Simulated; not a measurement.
# Be2B (Fm-3m): phonons and vibrational spectra, part 2 of 2

Aim: the vibrations of Be2B (Fm-3m), their spectra, and whether the structure is stable.

DFT PBEsol, scalar-relativistic, plane waves, PAW; PAW set soft_1.

So far. Step 4 (Relaxing to small forces for the phonons): The forces vanish by symmetry and the pressure is -0.005 GPa, within the tolerances set. The cell now holds 7.86 Å³/atom. Step 5 (Linear response at the zone centre): Before it was imposed, the acoustic sum rule was missed by 2.2e-5 eV/Å². Small misses are needed for a sound result but don't prove that mesh and cutoff are converged. The lowest optical mode is real, 512 cm⁻¹. The relaxed cell has a = 4.553 Å (conventional setting).

### 6. Response at finite wavevector

Stability and thermal properties need the whole zone. Linear response on a 4×4×4 q mesh gives force constants as far as a supercell of that size would.

input.yaml reads:

```yaml
crystal:
  lattice:
    - [0.0, 2.2763530327, 2.2763530327]
    - [2.2763530327, 0.0, 2.2763530327]
    - [2.2763530327, 2.2763530327, 0.0]
  atoms:
    - { symbol: Be, position: [0.25, 0.25, 0.25] }
    - { symbol: Be, position: [0.75, 0.75, 0.75] }
    - { symbol: B, position: [0.0, 0.0, 0.0] }
kpoints:
  mp_grid: { grid: [16, 16, 16] }
hamiltonian:
  xc: pbesol
  pseudopotentials: { kind: paw, paw: { folder: soft_1 }, xc_functional: pbe }
scf:
  occupations: { method: methfessel_paxton, width: 0.2 }
output:
  eigenvalues: true
phonons:
  method: dfpt
  qmesh: [4, 4, 4]
  temperatures: { t_max: 1000, t_step: 50 }
  qpath:
    path:
      - [[0.0, 0.0, 0.0], [0.5, 0.0, 0.5], [0.625, 0.25, 0.625]]
      - [[0.375, 0.375, 0.75], [0.0, 0.0, 0.0], [0.5, 0.5, 0.5], [0.5, 0.25, 0.75], [0.5, 0.0, 0.5]]
    npoints: 10
```

Started as:

```bash
dft run input.yaml --threads 4 --pin off --max-ram 10240MiB --backend cpu --events-out ev --progress --plain --runs-dir out
```

Numbers of over 12 decimals in the logs are rounded to 6 here.

Output:

```text
[...]
Crystal: 3 atoms, lattice volume = 23.591 Å³
Basis set: ecut = 420 eV, 459 PW (Γ), exchange–correlation on 48×48×48 points (8 copies of the dense FFT grid, shifted against one another)
Bands: 8, of which v1, the nominal top of the filled ones, is band 4 counted from 1 (3 counted from 0)
Symmetry: 48 space group operations
k-points: 145 of 4096
[...]
SCF iter   1: F=—  HF=-333.511160 eV  |F-HF|=—  |Δ(HF+E_count)|=         —  Δρ=4.83e-2  dr2=8.17e-1  ethr=3.10e-3  ⟨swp⟩=5.2  Hψ=8098  notcnv=0
[...]
SCF iter   7: F=-333.216153 eV  HF=-333.216153 eV  |F-HF|=2.27e-13  |Δ(HF+E_count)|=  1.05e-10  S|Δr|=    0.00e0  Δρ=7.77e-8  dr2=7.24e-13  ethr=1.00e-12  ⟨swp⟩=6.1  Hψ=4211  notcnv=0
SCF 1 converged in 7 iterations: F = -333.216153 eV  dr2 = 7.24e-13
[...]
phonons: the bands overlap, so this run is a metal and interpolates without the dipole-dipole term. If the crystal is really an insulator or semiconductor, its LO-TO splitting is missing
NSCF: frozen V_eff on 145 k-points
[...]
DFPT response loops at q = (0, 0, 0) (fractional): preconditioner auto → Kerker (q_TF=auto, 2.228 Å⁻¹) (partly filled bands, converged f_vac=0.000); β = 1.00, the filter's whole step (`scf.mixing.beta` (0.50) is not read by the response loops under this deck's `scf.mixing.preconditioner`; to damp them name `kerker` or `kerker_dos`, under which they read `scf.mixing.beta`, and type it under 1.00, their step now; both keys bind the ground state too); Broyden in place of MSR1
[...]
SCF converged after 7 iterations
[...]
Free energy (F): -333.216153 eV
[...]
Internal energy: -333.215738 eV  (E = F + TS)
E sigma→0 (E₀):  -333.216049 eV
Entropy (-TS):   -0.000416 eV (-0.139 meV/atom)
Fermi energy:    6.924932 eV
[...]
--- Band table (eV; the first three rows and the last of 145) ---
[...]
--- Phonons (Γ-DFPT): 2 representative perturbations + reference (Σ response iterations 5) ---
  ASR residual: 2.232e-5 → 0.000e0 eV/Å²; symmetrization residual: 1.333e-7 eV/Å²
  ASR residual per site (eV/Å²): 3.73e-6 3.73e-6 2.23e-5
  Γ frequencies (cm⁻¹): 0.00 0.00 0.00 512.15 512.15 512.15 704.14 704.14 704.14
--- Phonons (arbitrary-q DFPT): 8 irreducible q on the 4×4×4 mesh ---
  q = [0.0000, 0.0000, 0.0000] (star 1, of the zone-centre solve; hermiticity 2.16e-8, symmetrization 1.57e-15): -0.00 -0.00 0.00 512.15 512.15 512.15 704.14 704.14 704.14
  q = [0.0000, 0.0000, 0.2500] (star 8, 2 solved perturbations on 2176 of 4096 k-point pairs; hermiticity 1.17e-8, symmetrization 1.05e-14): 220.59 220.59 360.12 486.52 493.87 493.87 642.35 705.41 705.41
[...]
q = [0.0000, 0.2500, 0.2500] (star 6, 4 solved perturbations in 3616 linear systems a pass and spin channel, the states on 1160 of 4096 k-point pairs; hermiticity 1.35e-8, symmetrization 7.84e-15): 285.89 285.89 385.34 469.91 503.01 503.01 668.48 690.57 690.57
[...]
sum rule: each row above includes the acoustic sum rule's correction from the zone centre's row sums; it moved no ω² by more than (0.75 cm⁻¹)²
  mesh force constants: q→R imaginary residual 2.04e-18; ASR residual 2.232e-5 → 0.000e0 eV/Å²; symmetrization residual 1.066e-14 eV/Å²
  interpolated dispersion: 62 rows × 9 modes
  density of states and harmonic sums: on the 24×24×24 q-mesh, interpolated from the force constants of a 4×4×4 supercell (no non-analytic term)
  largest difference from the sums on the solved wave vectors: F 8.36e-3 eV, S 1.24e-5 and C_V 4.02e-6 eV/K
  zero-point energy: 0.290682 eV/cell   skipped modes (ω ≤ 0): 3   left out of the sums: 2.41e-5 of the cell's modes: C_V's classical limit lies that fraction below 3 k_B per atom; for a crystal, a wire or a layer, F and S can be off by more, and a phonons.interpolated_qmesh denser along its periods is the remedy for the sampling
```

Run time: 3.5 min. Hardware: 4 threads of Arm Neoverse N1, shared host; peak memory 2 GiB.

This step gave:

```
sum-rule residual before enforcement                    : 2.23e-5 eV/Å²
lowest frequency on the path                            : 0 cm⁻¹
highest frequency on the path or at a solved wavevector : 720.7 cm⁻¹
mean frequency                                          : 521 cm⁻¹
Debye temperature (second moment)                       : 1000 K
logarithmic mean frequency                              : 500.6 cm⁻¹
lowest mode on the q mesh (acoustic modes at Γ apart)   : 220.6 cm⁻¹
zero-point energy per atom                              : 96.89 meV
heat capacity at 300 K                                  : 15.21 J/(mol atoms K)
vibrational entropy at 300 K                            : 8.883 J/(mol atoms K)
```

Frequencies (cm⁻¹) solved at each irreducible wavevector; negative means imaginary. Frequencies by wavevector, by row:

```
q in reciprocal lattice units  star  mode 1  mode 2  mode 3  mode 4  mode 5  mode 6  mode 7  mode 8  mode 9
                        0 0 0     1       0       0       0   512.1   512.1   512.1   704.1   704.1   704.1
                     0 0 0.25     8   220.6   220.6   360.1   486.5   493.9   493.9   642.4   705.4   705.4
                     0 0 -0.5     4   331.7   331.7   481.1   481.1   506.1   566.9   662.5   702.7   702.7
                  0 0.25 0.25     6   285.9   285.9   385.3   469.9     503     503   668.5   690.6   690.6
                  0 0.25 -0.5    24   382.9   391.4   465.4   465.9     521   548.3   655.2   692.5     697
                 0 0.25 -0.25    12   329.5   363.9   455.1   488.2   496.5   501.2   654.6   660.4   714.7
                  0 -0.5 -0.5     3   419.4   419.4   481.3   481.3   482.9   514.3   652.1   686.9   686.9
              0.25 -0.5 -0.25     6   413.2   434.7   471.5   471.5   493.2   614.9   660.4   660.4   700.2
```

Interpolated from a 4×4×4 q mesh. Phonon branches along the path, in cm⁻¹:

```
    point  branch 1  branch 2  branch 3  branch 4  branch 5  branch 6  branch 7  branch 8  branch 9
        Γ         0         0         0       512       512       512       704       704       704
  halfway       286       286       385       470       503       503       668       691       691
        X       419       419       481       481       483       514       652       687       687
  halfway       422       429       470       470       487       548       651       688       690
        U       429       434       439       476       501       576       647       688       698
jump to K       429       434       439       476       501       576       647       688       698
  halfway       255       295       412       478       487       489       649       666       721
        Γ         0         0         0       512       512       512       704       704       704
  halfway       221       221       360       486       494       494       642       705       705
        L       332       332       481       481       506       567       662       703       703
  halfway       373       394       458       468       538       553       668       676       705
        W       413       435       472       472       493       615       660       660       700
  halfway       417       446       452       477       488       571       650       682       696
        X       419       419       481       481       483       514       652       687       687
```

The phonon branches as a text plot (rows in cm⁻¹):

```
    706 |****** **      ***************************************
    676 |   ****  ************* *****    **      ********* ******
    646 |       ******************         ******         *******
    616 |                                                ***
    586 |                ***                            *   **
    556 |              **   *                  *********      *
    526 |**         ***      **      ****     *    ******      **
    495 | ****************************  ***********      ********
    465 |    *******  *****  ****             *   ***************
    435 |       *     *******                            ********
    405 |         *****    **   *            *        ***********
    375 |      * *          ***                      ***
    345 |       *            *** *          *    *****
    315 |    **                *               **
    285 |      *                *          *  *
    255 |                       ****         *
    225 |   ***                           * *
    195 |   *                    ****
    165 |  *                      **     * *
    135 |  *                        *     *
    105 |                           **   *
     75 | *                          *  *
     45 |                            *  *
     15 |*                            **
         Γ           X  U|K            Γ         L        W     X
```

Tetrahedra on a 24×24×24 mesh, mean over bins of 10 cm-1. Interpolated from a 4×4×4 q mesh. Phonon density of states against wavenumber; read off at these points:

```
wavenumber (cm⁻¹)  phonon density of states (1/cm⁻¹/cell)
                5                                       0
               25                                  2.0e-5
               55                                  1.1e-4
               75                                  2.2e-4
              105                                  4.4e-4
              125                                  6.6e-4
              155                                 0.00104
              175                                 0.00137
              205                                   0.002
              225                                 0.00255
              255                                 0.00358
              275                                 0.00452
              305                                 0.00655
              325                                 0.00917
              355                                  0.0123
              375                                  0.0131
              405                                  0.0177
              415                                  0.0242
              425                                  0.0106
              455                                  0.0240
              475                                  0.0727
              505                                  0.0394
              525                                  0.0159
              555                                  0.0107
              575                                 0.00705
              605                                 0.00149
              625                                       0
              655                                  0.0564
              675                                  0.0270
              705                                  0.0602
              725                                  2.5e-4
```

The partial phonon density of states has structure finer than the step of the table below, so its rows give means over 25 cm⁻¹, whole bins alone (the curve runs from -10 to 752 cm⁻¹). Peaks (cm⁻¹: height): B 474.1: 0.00777, 656.3: 0.0352, 704.2: 0.0301; Be 411.8: 0.0187, 474.1: 0.0568, 699.4: 0.0227.

Phonopy on the run's constants, 21x21x21 mesh, Gaussian sigma 5.4 cm-1. Interpolated from a 4×4×4 q mesh. Table of partial phonon density of states by wavenumber; means over each step; values in 1/cm⁻¹/cell:

```
wavenumber (cm⁻¹)        B       Be
               25   3.6e-6   5.4e-6
               50   4.1e-5   7.0e-5
               75   9.0e-5   1.5e-4
              100   1.4e-4   2.4e-4
              125   2.7e-4   4.5e-4
              150   3.2e-4   5.2e-4
              175   5.7e-4   9.4e-4
              200   7.7e-4  0.00124
              225   9.1e-4  0.00147
              250  0.00128  0.00208
              275  0.00170  0.00279
              300  0.00238  0.00396
              325  0.00350  0.00589
              350  0.00437  0.00781
              375  0.00421  0.00882
              400  0.00379   0.0131
              425  0.00222   0.0113
              450  0.00249   0.0159
              475  0.00651   0.0490
              500  0.00402   0.0374
              525  0.00211   0.0148
              550  0.00117   0.0101
              575   3.6e-4  0.00630
              600   8.7e-5  0.00214
              625   5.0e-4   3.2e-4
              650   0.0243  0.00795
              675   0.0213   0.0124
              700   0.0265   0.0198
              725  0.00417  0.00299
```

Harmonic thermodynamic functions per atom, from the density of states. Interpolated from a 4×4×4 q mesh. Thermodynamic functions, by row:

```
T (K)  F_vib (meV/atom)  S (J/mol-atom/K)  C_V (J/mol-atom/K)
    0             96.89                 0                   0
   50             96.89             0.043               0.145
  100             96.78             0.493               1.723
  200             94.76             3.902               9.258
  300             88.17             8.883               15.21
  400             76.39             13.77               18.63
  500             59.79             18.16                20.6
  600             38.92             22.03                21.8
  700             14.27             25.46               22.58
  800            -13.72             28.51                23.1
  900            -44.71             31.25               23.47
 1000            -78.41             33.74               23.74
```

Harmonic mean-square displacement, third of the trace. Interpolated from a 4×4×4 q mesh. Mean square displacements, by row:

```
T (K)  Be1 U_eq (Å²)  Be2 U_eq (Å²)  B3 U_eq (Å²)
    0        0.00408        0.00408       0.00305
  100        0.00419        0.00419       0.00315
  300        0.00564        0.00564       0.00424
  600        0.00926        0.00926       0.00686
```

Symmetry leaves 8 wavevectors to solve. The lowest mode among them, the acoustic zeros apart, lies at q = (0, 0, 0.25) and is real, 221 cm⁻¹.

### 7. Another isotope

An isotope changes the mass and not the force constants, so no new electronic calculation is needed; the shifts show which modes move this element.

The same force constants with the mass of B changed from 10.810 to 10.013 u (phonopy, no LO-TO term). Both lists are sorted by frequency; levels can cross, so a row need not hold one and the same mode. Modes under 3 cm⁻¹ are left out. Isotope shifts, by row:

```
          q  rank  natural mass (cm⁻¹)  changed mass (cm⁻¹)
      0 0 0     4                512.1                512.1
      0 0 0     5                512.1                512.1
      0 0 0     6                512.1                512.1
      0 0 0     7                704.1                721.5
      0 0 0     8                704.1                721.5
      0 0 0     9                704.1                721.5
   0 0 0.25     1                220.6                223.8
   0 0 0.25     2                220.6                223.8
   0 0 0.25     3                360.1                364.1
   0 0 0.25     4                486.5                487.6
   0 0 0.25     5                493.9                494.1
   0 0 0.25     6                493.9                494.1
   0 0 0.25     7                642.4                658.6
   0 0 0.25     8                705.4                722.1
   0 0 0.25     9                705.4                722.1
   0 0 -0.5     1                331.7                336.7
   0 0 -0.5     2                331.7                336.7
   0 0 -0.5     3                481.1                481.1
   0 0 -0.5     4                481.1                481.1
   0 0 -0.5     5                506.1                506.1
   0 0 -0.5     6                566.9                568.8
   0 0 -0.5     7                662.5                686.1
   0 0 -0.5     8                702.7                719.3
   0 0 -0.5     9                702.7                719.3
0 0.25 0.25     1                285.9                289.5
0 0.25 0.25     2                285.9                289.5
0 0.25 0.25     3                385.3                390.3
0 0.25 0.25     4                469.9                469.9
0 0.25 0.25     5                  503                504.8
0 0.25 0.25     6                  503                504.8
0 0.25 0.25     7                668.5                685.7
0 0.25 0.25     8                690.6                  706
0 0.25 0.25     9                690.6                  706
```

A mode of this element alone would shift by +3.90 %. The highest zone-centre frequency without the field goes from 704.1 to 721.5 cm⁻¹ (+2.5 %). The product of the frequency ratios over all optical modes at Γ is 1.076; the product rule, (m/m′)^(3k/2) (M′/M)^(3/2) with k = 1 such atoms and M the mass of the cell, gives 1.076.

### 8. Summary of results

```json
{
  "space group after relaxation (within 0.01 Å)": "Fm-3m",
  "volume per atom": "7.86 Å³",
  "electronic character": "no gap on this mesh",
  "highest optical mode at the zone centre (no LO-TO term)": "704 cm⁻¹",
  "lowest optical zone-centre mode": "512 cm⁻¹",
  "lowest mode on the q mesh (acoustic modes at Γ apart)": "221 cm⁻¹",
  "highest frequency on the path or at a solved wavevector": "721 cm⁻¹",
  "zero-point energy per atom": "96.9 meV",
  "heat capacity at 300 K": "15.2 J/(mol atoms K)",
  "vibrational entropy at 300 K": "8.88 J/(mol atoms K)",
  "Debye temperature (second moment)": "1000 K",
  "imaginary modes on the 4×4×4 q mesh": "none"
}
```

In words: The structure is a minimum as far as tested: no mode is imaginary at the 8 irreducible wavevectors of the 4×4×4 mesh, and the softest away from the acoustic zeros lies at 221 cm⁻¹. The optical modes at Γ span 512 to 704 cm⁻¹. With no gap, or one that is small against the smearing, the frequencies hang on the k mesh and the smearing, most of all near Kohn anomalies. The phonon runs are without spin polarisation, although the cell has an odd electron count. The PAW files were made for PBE and serve the other functionals too. These are harmonic frequencies at zero temperature: anharmonic shifts, linewidths and thermal expansion are left out.

[Logs are printed without paths, hosts, clocks, repeated set-up lines and the standing remarks that a program may print on its own settings, such as how far it seeks lower states.]

[Hosts, paths, dates, database ids (printed as entryN), source tags and the programs' standing remarks are cut or masked in the printed files.]
